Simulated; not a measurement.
## V_H (site 1) in BaH2 (Pnma): charge-transition levels and formation energies

Charge states of V_H (site 1) in BaH2 (Pnma), set against the band edges. Model: a cell of 72 host atoms with 1 H taken out.

Method: place-levels on r2SCAN runs: charge-transition levels and formation energies with image-charge correction and potential alignment at the atomic sites.

This is a report of a sequence of runs, with most program output left out.

## Step 1: Starting point

The cell holds 71 atoms: 24 Ba and 47 H. Cell: a = 13.609 Å, b = 12.457 Å, c = 7.857 Å, α = 90.0°, β = 90.0°, γ = 90.0°. It derives from BaH2 (space group Pnma). Nearest the centre at fractional (0.427, 0.583, 0.571): Ba16 at 2.60 Å, Ba24 at 2.61 Å, Ba13 at 2.61 Å, Ba49 at 2.64 Å, H59 at 3.08 Å, H71 at 3.08 Å, H66 at 3.09 Å, H54 at 3.09 Å.

Coordinates:

```xyz
71
Lattice="13.6094 0.0000 0.0000 0.0000 12.4568 0.0000 0.0000 0.0000 7.8566" Properties=species:S:1:pos:R:3 pbc="T T T"
Ba    5.1776    1.0381    3.0382
Ba    1.6272    3.1142    4.8184
Ba    1.7752    1.0381    0.8901
Ba    5.0295    3.1142    6.9665
H     3.5950    1.0381    5.3462
H     3.2097    3.1142    2.5104
H     0.1927    1.0381    6.4387
H     6.6120    3.1142    1.4179
H     2.4113    3.1142    7.2995
H     4.3934    1.0381    0.5571
H     5.8137    3.1142    4.4854
H     0.9910    1.0381    3.3712
Ba    5.1776    5.1903    3.0382
Ba    1.6272    7.2665    4.8184
Ba    1.7752    5.1903    0.8901
Ba    5.0295    7.2665    6.9665
H     3.5950    5.1903    5.3462
H     3.2097    7.2665    2.5104
H     0.1927    5.1903    6.4387
H     6.6120    7.2665    1.4179
H     2.4113    7.2665    7.2995
H     4.3934    5.1903    0.5571
H     0.9910    5.1903    3.3712
Ba    5.1776    9.3426    3.0382
Ba    1.6272   11.4188    4.8184
Ba    1.7752    9.3426    0.8901
Ba    5.0295   11.4188    6.9665
H     3.5950    9.3426    5.3462
H     3.2097   11.4188    2.5104
H     0.1927    9.3426    6.4387
H     6.6120   11.4188    1.4179
H     2.4113   11.4188    7.2995
H     4.3934    9.3426    0.5571
H     5.8137   11.4188    4.4854
H     0.9910    9.3426    3.3712
Ba   11.9823    1.0381    3.0382
Ba    8.4319    3.1142    4.8184
Ba    8.5799    1.0381    0.8901
Ba   11.8342    3.1142    6.9665
H    10.3998    1.0381    5.3462
H    10.0144    3.1142    2.5104
H     6.9974    1.0381    6.4387
H    13.4168    3.1142    1.4179
H     9.2161    3.1142    7.2995
H    11.1981    1.0381    0.5571
H    12.6184    3.1142    4.4854
H     7.7958    1.0381    3.3712
Ba   11.9823    5.1903    3.0382
Ba    8.4319    7.2665    4.8184
Ba    8.5799    5.1903    0.8901
Ba   11.8342    7.2665    6.9665
H    10.3998    5.1903    5.3462
H    10.0144    7.2665    2.5104
H     6.9974    5.1903    6.4387
H    13.4168    7.2665    1.4179
H     9.2161    7.2665    7.2995
H    11.1981    5.1903    0.5571
H    12.6184    7.2665    4.4854
H     7.7958    5.1903    3.3712
Ba   11.9823    9.3426    3.0382
Ba    8.4319   11.4188    4.8184
Ba    8.5799    9.3426    0.8901
Ba   11.8342   11.4188    6.9665
H    10.3998    9.3426    5.3462
H    10.0144   11.4188    2.5104
H     6.9974    9.3426    6.4387
H    13.4168   11.4188    1.4179
H     9.2161   11.4188    7.2995
H    11.1981    9.3426    0.5571
H    12.6184   11.4188    4.4854
H     7.7958    9.3426    3.3712
```

Screening for the image-charge correction: ε∞ = (4.43, 4.34, 4.56), ε0 = (11.14, 11.02, 12.00), computed on the host (DFPT, PBEsol).

The cell's shortest repeat is 7.9 Å.

## Step 2: What was run first

Levels follow from differences of total energies between charge states, each relaxed by itself.

Each atom starts 0.08 Å or so off its site in a random direction: a symmetric start keeps its symmetry, and would miss off-centre moves and Jahn–Teller distortions. Forces are taken at one point at (¼, ¼, ¼). The cell holds 1 electron more than the neutral one, with a uniform background that keeps it neutral on the whole.

One of the inputs; charge, spin and start change from state to state.

The input, qm1.relax/input.yaml:

```yaml
crystal:
  lattice:
    - [6.80472469, 0.0, 0.0]
    - [0.0, 4.15227338, 0.0]
    - [0.0, 0.0, 7.85663093]
  atoms:
    - { symbol: Ba, position: [0.76087863, 0.25, 0.38670918] }
    - { symbol: Ba, position: [0.23912137, 0.75, 0.61329082] }
    - { symbol: Ba, position: [0.26087863, 0.25, 0.11329082] }
    - { symbol: Ba, position: [0.73912137, 0.75, 0.88670918] }
    - { symbol: H, position: [0.52831588, 0.25, 0.6804757] }
    - { symbol: H, position: [0.47168412, 0.75, 0.3195243] }
    - { symbol: H, position: [0.02831588, 0.25, 0.8195243] }
    - { symbol: H, position: [0.97168412, 0.75, 0.1804757] }
    - { symbol: H, position: [0.35436105, 0.75, 0.9290879] }
    - { symbol: H, position: [0.64563895, 0.25, 0.0709121] }
    - { symbol: H, position: [0.85436105, 0.75, 0.5709121] }
    - { symbol: H, position: [0.14563895, 0.25, 0.4290879] }
  supercell: [2, 3, 1]
  defects: [{ vacancy: 22 }]
total_charge: -1
basis:
  ecutwfc: 500
  xc_grid: 2
hamiltonian:
  xc: r2scan
kpoints:
  mp_grid: { grid: [1, 1, 1], shift: [0.25, 0.25, 0.25] }
scf:
  occupations: { method: fixed }
  max_iter: 80
output:
  forces: true
  charged_corrections: { epsilon: [4.43, 4.34, 4.56], static_epsilon: [11.14, 11.02, 12.0] }
relax:
  f_tol: 0.02
  max_steps: 80
  random_displacement: { amplitude: 0.08, seed: 5056 }
checkpoint:
  write: "../qm1.relax.run"
  compress: false
  write_wavefunctions: true
  write_every: 100000
```

Started as:

```bash
> dft run input.yaml --threads 4 --pin off --max-ram 6594MiB --backend cpu --events-out ev --progress --plain --runs-dir out
```

The relaxed structure is kept and the sampling changed to a 2×2×2 shifted mesh.

The run of this state that the levels use, under r2SCAN:

The input, qm1.point/input.yaml:

```yaml
crystal:
  checkpoint: "../qm1.relax.run"
  host: checkpoint
total_charge: -1
basis:
  ecutwfc: 500
  xc_grid: 2
hamiltonian:
  xc: r2scan
kpoints:
  mp_grid: { grid: [2, 2, 2], shift: [0.5, 0.5, 0.5] }
scf:
  occupations: { method: fermi_dirac, width: 0.01 }
  max_iter: 80
output:
  forces: true
  eigenvalues: true
  charged_corrections:
    epsilon: [4.43, 4.34, 4.56]
    static_epsilon: [11.14, 11.02, 12.0]
    defect_position: [0.427458, 0.583333, 0.57157]
  eigenstates: { localisation: true }
  populations: true
  band_densities: [{ bands: [v1, v1] }, { bands: [c1, c1] }]
  write_density: true
  write_potential: true
  volumetric_format: npy
checkpoint:
  read: "../qm1.relax.run"
  write: "../qm1.point.run"
  compress: false
  write_wavefunctions: false
  write_every: 100000
```

Relaxations under r2SCAN at one point at (¼, ¼, ¼); times on 4 threads of Arm Neoverse V2, shared host:

```tsv
charge	moment (μB)	occupations	outcome	steps	largest displacement against the far atoms (Å)	time
−1	0	fixed	converged	5	0.11	1.9 min
0	1	fixed	converged	5	0.04	4 min
+1	0	fixed	converged	4	0.21	89 s
```

Single points under r2SCAN at a 2×2×2 shifted mesh; times on 4 threads of Arm Neoverse V2, shared host:

```tsv
charge	moment (μB)	occupations	outcome	time
−1	0	fermi-dirac	converged	2 min
0	1	fermi-dirac	converged	5.5 min
+1	0	fermi-dirac	converged	2 min
```

Distances (Å) from the ideal centre to the nearest atoms after relaxation with r2SCAN:

```tsv
charge	moment (μB)	1.	2.	3.	4.	5.	6.
−1	0	Ba 2.61	Ba 2.62	Ba 2.63	Ba 2.64	H 3.10	H 3.10
0	1	Ba 2.63	Ba 2.63	Ba 2.63	Ba 2.67	H 3.06	H 3.06
+1	0	Ba 2.71	Ba 2.71	Ba 2.77	Ba 2.81	H 2.89	H 2.90
```

## Step 3: Levels against the band edges, r2SCAN

A charged cell interacts with its images and the background, and its potential has another zero than the host's. place-levels removes the first by a point-charge model, screened by the static dielectric constant since the ions have relaxed around the charge, and the second by comparing potentials at atoms far from the defect.

The host is a run of the defect-free crystal in the same cutoffs, grids and k-points, so that basis and sampling errors cancel in part in the differences. The host is run in a cell of 12 atoms on a matching mesh. Its band edges are searched through the zone by a band path, so the gap is smaller than, or equal to, that on the mesh. Chemical potentials are energies per atom of H (H2 molecule), run with the same functional and cutoff.

The input, levels.point.yaml:

```yaml
host:
  run: host.point.run
states: [qm1.point.run, q0_M1.point.run, qp1.point.run]
geometry_from:
  qm1.point.run: qm1.relax.run
  q0_M1.point.run: q0_M1.relax.run
  qp1.point.run: qp1.relax.run
  host.point.run: host.relax.run
chemical_potentials:
  H:
    energy: -15.945667
    dataset: "<sha256 of the dataset>"
```

Started as:

```bash
> dft place-levels levels.point.yaml -- --threads 4 --pin off --max-ram 6594MiB
```

The job ended after 0.19 s (4 threads of Arm Neoverse V2, shared host).

Under r2SCAN the gap is 3.29 eV, (+1/0) 2.39, (0/−1) 3.54 (outside the gap) eV.

Levels between the charges placed, in eV above the valence top:

```tsv
	gap (eV)	(+1/0)	(0/−1)
r2SCAN	3.29	2.39	3.54
```

Corrections by state:

```tsv
charge	moment (μB)	image terms and alignment (eV)	band filling (eV)	ε used	over the lowest of its charge, as the program ranks them, band filling apart (eV)
+1	0.0	0.128	-	principal values (11.02, 11.14, 12.00)	0.000
0	1.0	0.000	-	-	0.000
−1	0.0	0.140	-	principal values (11.02, 11.14, 12.00)	0.000
```

From the program's caveats on the states, each cut to its opening words:

- charge +1, −1: how wide its charge is, is not read beside other atoms or cores, and a band state would take no correction
- charge 0 (1 μB): flagged: stability check not made

The host's formation energy from the elements is -0.637 eV per atom; it sets how far the chemical potentials can move.

Limit set by the element alone; other compounds of these elements are not counted. Chemical potentials from the elements' reference states: Ba 0.00 eV, H -0.95 eV. Formation energies (Ba-rich), with the Fermi level at the valence top and at the conduction bottom (gap 3.29 eV):

```tsv
charge	at valence top (eV)	at conduction bottom (eV)	correction included (eV)
+1	-2.15	1.14	0.13
0	0.24	0.24	0.00
−1	3.78	0.49	0.14
```

Fermi level (eV), lowest formation energy (eV) and a bar from the least value:
```
     0.00      -2.15 
     0.30      -1.85 ####
     0.60      -1.56 #######
     0.90      -1.26 ###########
     1.20      -0.96 ###############
     1.49      -0.66 ###################
     1.80      -0.36 #######################
     2.09      -0.06 ##########################
     2.39       0.24 ##############################
     2.69       0.24 ##############################
     2.99       0.24 ##############################
     3.29       0.24 ##############################
```

Limit set by the element alone; other compounds of these elements are not counted. Chemical potentials from the elements' reference states: H 0.00 eV, Ba -1.91 eV. Formation energy by charge state (H-rich; gap 3.29 eV):

```tsv
charge	at valence top (eV)	at conduction bottom (eV)	correction included (eV)
+1	-1.20	2.09	0.13
0	1.19	1.19	0.00
−1	4.74	1.45	0.14
```

| Fermi level (eV) | lowest formation energy (eV) |
| --- | --- |
| 0.00 | -1.20 |
| 0.30 | -0.90 |
| 0.60 | -0.60 |
| 0.90 | -0.30 |
| 1.20 | 0.00 |
| 1.49 | 0.30 |
| 1.80 | 0.60 |
| 2.09 | 0.90 |
| 2.39 | 1.19 |
| 2.69 | 1.19 |
| 2.99 | 1.19 |
| 3.29 | 1.19 |

## Step 4: Effect of the sampling

The relaxations' own energies give the levels at their sampling, for comparison.

The input, levels.relax_mesh.yaml:

```yaml
host:
  run: host.relax.run
states: [qm1.relax.run, q0_M1.relax.run, qp1.relax.run]
chemical_potentials:
  H:
    energy: -15.945667
    dataset: "<sha256 of the dataset>"
```

Started as:

```bash
> dft place-levels levels.relax_mesh.yaml -- --threads 4 --pin off --max-ram 6594MiB
```

The job ended after 0.11 s (4 threads).

Levels between neighbouring charges, in eV above the valence top:

```tsv
	gap (eV)	(+1/0)	(0/−1)
one point at (¼, ¼, ¼)	3.29	2.39	3.55
a 2×2×2 shifted mesh	3.29	2.39	3.54
```

Going from one point at (¼, ¼, ¼) to a 2×2×2 shifted mesh moves the levels that carry no band-filling term by up to 0.01 eV and formation energies against the elements by up to 0.01 eV.

## Step 5: place-levels, LDA

LDA on the same structure is run to see how far the result rests on the functional, though not on the errors that semilocal functionals share; the sampling changes too, to one point at (¼, ¼, ¼), so differences hold both changes.

The input, qm1.lda/input.yaml:

```yaml
crystal:
  checkpoint: "../qm1.relax.run"
  host: checkpoint
total_charge: -1
basis:
  ecutwfc: 420
  xc_grid: 2
hamiltonian:
  xc: lda
kpoints:
  mp_grid: { grid: [1, 1, 1], shift: [0.25, 0.25, 0.25] }
scf:
  occupations: { method: fermi_dirac, width: 0.01 }
  max_iter: 80
output:
  forces: true
  eigenvalues: true
  charged_corrections:
    epsilon: [4.43, 4.34, 4.56]
    static_epsilon: [11.14, 11.02, 12.0]
    defect_position: [0.427458, 0.583333, 0.57157]
checkpoint:
  write: "../qm1.lda.run"
  compress: false
  write_wavefunctions: false
  write_every: 100000
```

Run time: 17 s. Hardware: 4 threads; peak memory 1.7 GiB.

The input, levels.lda.yaml:

```yaml
host:
  run: host.lda.run
states: [qm1.lda.run, q0_M1.lda.run, qp1.lda.run]
geometry_from:
  qm1.lda.run: qm1.relax.run
  q0_M1.lda.run: q0_M1.relax.run
  qp1.lda.run: qp1.relax.run
  host.lda.run: host.relax.run
chemical_potentials:
  H:
    energy: -15.478237
    dataset: "<sha256 of the dataset>"
```

Started as:

```bash
> dft place-levels levels.lda.yaml -- --threads 4 --pin off --max-ram 6594MiB
```

Wall time 0.19 s (4 threads).

Under LDA the gap is 2.56 eV, (+1/0) 2.07, (0/−1) 2.65 (outside the gap) (with band filling) eV.

## Step 6: Cost and result

Levels between neighbouring charges, in eV above each run's own valence top:

```tsv
	gap (eV)	(+1/0)	(0/−1)	CPU time a state at this stage (restarts are quicker than cold starts)
r2SCAN, 2×2×2 shifted mesh	3.29	2.39	3.54	13 min
LDA on r2SCAN structures, (¼, ¼, ¼)	2.56	2.07	2.65	96 s
```

## Step 7: Summary of results

```json
{"gap of the host": "3.29 eV (r2SCAN)", "level (plus 1/0)": "2.39 eV above the valence top", "level (0/minus 1)": "3.54 eV above the valence top, past the conduction bottom", "lowest of the charges placed, just above the valence top (0.02 eV)": "+1", "lowest of the charges placed, just below the conduction bottom (0.02 eV)": "0", "lowest formation energy at mid-gap of the charges run, Ba-rich": "-0.51 eV", "lowest formation energy at mid-gap of the charges run, H-rich": "0.45 eV"}
```

Of the charges placed (−1, 0 and +1), the lowest changes at 2.39 eV (+1/0) above the valence top, in a gap of 3.29 eV. Charges above +1 were not placed, so these runs say nothing of levels that involve them. States placed: +1 at 0 μB; 0 at 1 μB; −1 at 0 μB. Other spin states or structures, where not listed, weren't placed. Going from one point at (¼, ¼, ¼) to a 2×2×2 shifted mesh moves the levels that carry no band-filling term by up to 0.01 eV and formation energies against the elements by up to 0.01 eV. Charge −1 ran without spin polarisation alone, with filled and empty levels under 1 eV apart; a triplet, if lower, would move its levels. Keep in mind: the images are only 7.9 Å apart; r2SCAN makes the gap too small and tends to spread out bound carriers; spin–orbit coupling, which can matter with heavy atoms, is left out.

[Logs are printed without paths, hosts, clocks, repeated set-up lines and the standing remarks that a program may print on its own settings, such as how far it seeks lower states.]

[Hosts, paths, dates, database ids (printed as entryN), source tags and the programs' standing remarks are cut or masked in the printed files.]

[Where a table of states has a column of steps, it counts the stored structures, which are thinned; the runs took as many ionic steps or more.]

[A defect's name tells the site on which it was built; relaxed atoms can leave that site.]

[For some hosts the program warned that the k-mesh of the response run may be too coarse for force constants and the static dielectric constant; such warnings are not shown here.]
